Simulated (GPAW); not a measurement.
Consider Cu2S (C2/c).

```cif
data_structure
_symmetry_space_group_name_H-M 'P 1'
_symmetry_Int_Tables_number 1
_cell_length_a 3.9333
_cell_length_b 3.9333
_cell_length_c 7.1738
_cell_angle_alpha 91.147
_cell_angle_beta 91.147
_cell_angle_gamma 118.846
_cell_volume 97.14
loop_
_atom_site_label
_atom_site_type_symbol
_atom_site_fract_x
_atom_site_fract_y
_atom_site_fract_z
_atom_site_occupancy
Cu1 Cu 0.01769 0.98231 0.25000 1
Cu2 Cu 0.98231 0.01769 0.75000 1
Cu3 Cu 0.00000 0.50000 0.00000 1
Cu4 Cu 0.50000 0.00000 0.50000 1
S5 S 0.36670 0.63330 0.25000 1
S6 S 0.63330 0.36670 0.75000 1
```

Absorber: atom 3, with 2 S at 2.17 Å (linear, site symmetry -1). Method: GPAW, LDA, excited-electron core hole (neutral cell), 18-atom cell with 6.8 Å between holes, 3×3×3 k points, dipole transitions, Gaussian full width 1.55 eV up to 4 eV, rising linearly to 3.5 eV at 25 eV.

What does the Cu K edge look like?

Main maxima up to 30 eV above the zero (height): 2.2 eV (1.13), 10.0 eV (1.25), 15.0 eV (1.14) and 25.0 eV (1.15). A K edge sees empty p states on the absorber. The total-energy difference is 8992.13 eV. One term is added: -29.79 eV, since the hole is spin-paired here and a spin-polarised one costs that much less in the free atom (computed apart). The photon energy is then 8962.34 eV. The tabulated edge of the element is 8979 eV. The functional leaves an error in such absolute values: in the free atom LDA prices this hole 18.3 eV below PBE (computed apart), and PBE is itself good to a few eV.

The Cu K spectrum (energy from the lowest empty level; intensity scaled to a mean of 1 over the first 20 eV; polarised curves are means over the symmetry-equivalent atoms):

```
E (eV)  isotropic  ε ∥ x  ε ∥ y  ε ∥ z
  -2.0       0.00   0.00   0.00   0.00
  -1.4       0.01   0.01   0.03   0.01
  -0.8       0.09   0.08   0.17   0.04
  -0.2       0.30   0.26   0.52   0.12
   0.4       0.55   0.54   0.85   0.28
   1.0       0.79   0.91   0.95   0.50
   1.6       1.02   1.35   0.98   0.72
   2.2       1.13   1.58   1.02   0.80
   2.8       1.08   1.42   1.05   0.77
   3.4       0.97   1.16   1.04   0.73
   4.0       0.86   0.95   0.93   0.70
   4.6       0.76   0.78   0.81   0.69
   5.2       0.74   0.73   0.77   0.72
   5.8       0.78   0.77   0.78   0.78
   6.4       0.81   0.80   0.82   0.81
   7.0       0.86   0.85   0.87   0.86
   7.6       0.91   0.91   0.85   0.97
   8.2       0.97   0.99   0.77   1.16
   8.8       1.09   1.12   0.75   1.39
   9.4       1.21   1.24   0.86   1.52
  10.0       1.25   1.26   1.00   1.49
  10.6       1.22   1.19   1.14   1.34
  11.2       1.18   1.11   1.25   1.17
  11.8       1.15   1.09   1.32   1.05
  12.4       1.13   1.10   1.34   0.96
  13.0       1.10   1.12   1.31   0.88
  13.6       1.09   1.13   1.28   0.85
  14.2       1.10   1.13   1.29   0.89
  14.8       1.13   1.13   1.33   0.94
  15.4       1.13   1.10   1.33   0.95
  16.0       1.08   1.04   1.28   0.92
  16.6       1.01   0.99   1.18   0.88
  17.2       0.96   0.96   1.08   0.86
  17.8       0.95   0.97   1.01   0.87
  18.4       0.97   1.00   0.99   0.91
  19.0       0.99   1.02   0.99   0.97
  19.6       1.01   1.02   0.98   1.04
  20.2       1.02   1.01   0.95   1.11
  20.8       1.03   1.00   0.91   1.18
  21.4       1.04   1.00   0.89   1.24
  22.0       1.06   1.00   0.88   1.30
  22.6       1.08   1.02   0.88   1.35
  23.2       1.11   1.05   0.90   1.38
  23.8       1.13   1.08   0.92   1.38
  24.4       1.14   1.10   0.96   1.37
  25.0       1.15   1.09   1.00   1.35
  25.6       1.14   1.07   1.04   1.32
  26.2       1.13   1.02   1.07   1.29
  26.8       1.11   0.98   1.08   1.26
  27.4       1.07   0.94   1.06   1.22
  28.0       1.04   0.90   1.03   1.18
  28.6       1.00   0.88   0.99   1.12
  29.2       0.96   0.88   0.95   1.06
  29.8       0.94   0.90   0.92   1.01
  30.4       0.93   0.93   0.90   0.96
  31.0       0.93   0.96   0.90   0.92
```

The script folds with a Gaussian, whereas the core hole's own line is a Lorentzian, so the onset is too steep and the first peak too high. The unit cell's mesh shows no gap over 0.35 eV. That is right for a metallic compound; for a small-gap or correlated insulator it would be the fault of the functional or of the assumed magnetic order, and the hole would be screened too well. The crystal has 2 inequivalent Cu sites and not all are shown here, while a measurement adds them all. The mesh is coarse (0.40 Å⁻¹ between points), so small maxima may be mesh ripples. Lifetime broadening is put in by hand, and intensities beyond about 20 eV depend on it and on the partial waves. The structure is a computed Materials Project entry and may be a hypothetical form.

Measured cost of the runs behind these results (GPAW, LDA, Cu2S, cutoff 430 eV), all on 4 MPI ranks of Intel Xeon 6975P-C (Granite Rapids), shared host:

| run | atoms | k-mesh | spectrum's k-mesh | empty bands | core hole | wall time |
| --- | --- | --- | --- | --- | --- | --- |
| SCF | 6 | 7×7×4 | – | – | – | 23 s |
| core-level spectrum | 18 | 3×3×3 | 3×3×3 | 176 | XCH | 2.1 min |

[Banner, clock and machine lines of the logs are left out without a mark of their own.]

[Logs are printed without paths, hosts, clocks, repeated set-up lines and the standing remarks that a program may print on its own settings, such as how far it seeks lower states.]

[Hosts, paths, dates, database ids (printed as entryN), source tags and the programs' standing remarks are cut or masked in the printed files.]

[Lists of maxima count a maximum above −3 eV only where it reaches 4 % of the highest in the window and stands out from its surroundings by 2 % of it (1.5 % where it reaches 55 %); shoulders and weaker maxima are passed over, and of the rest the first, up to two pre-edge ones and the few strongest are named.]
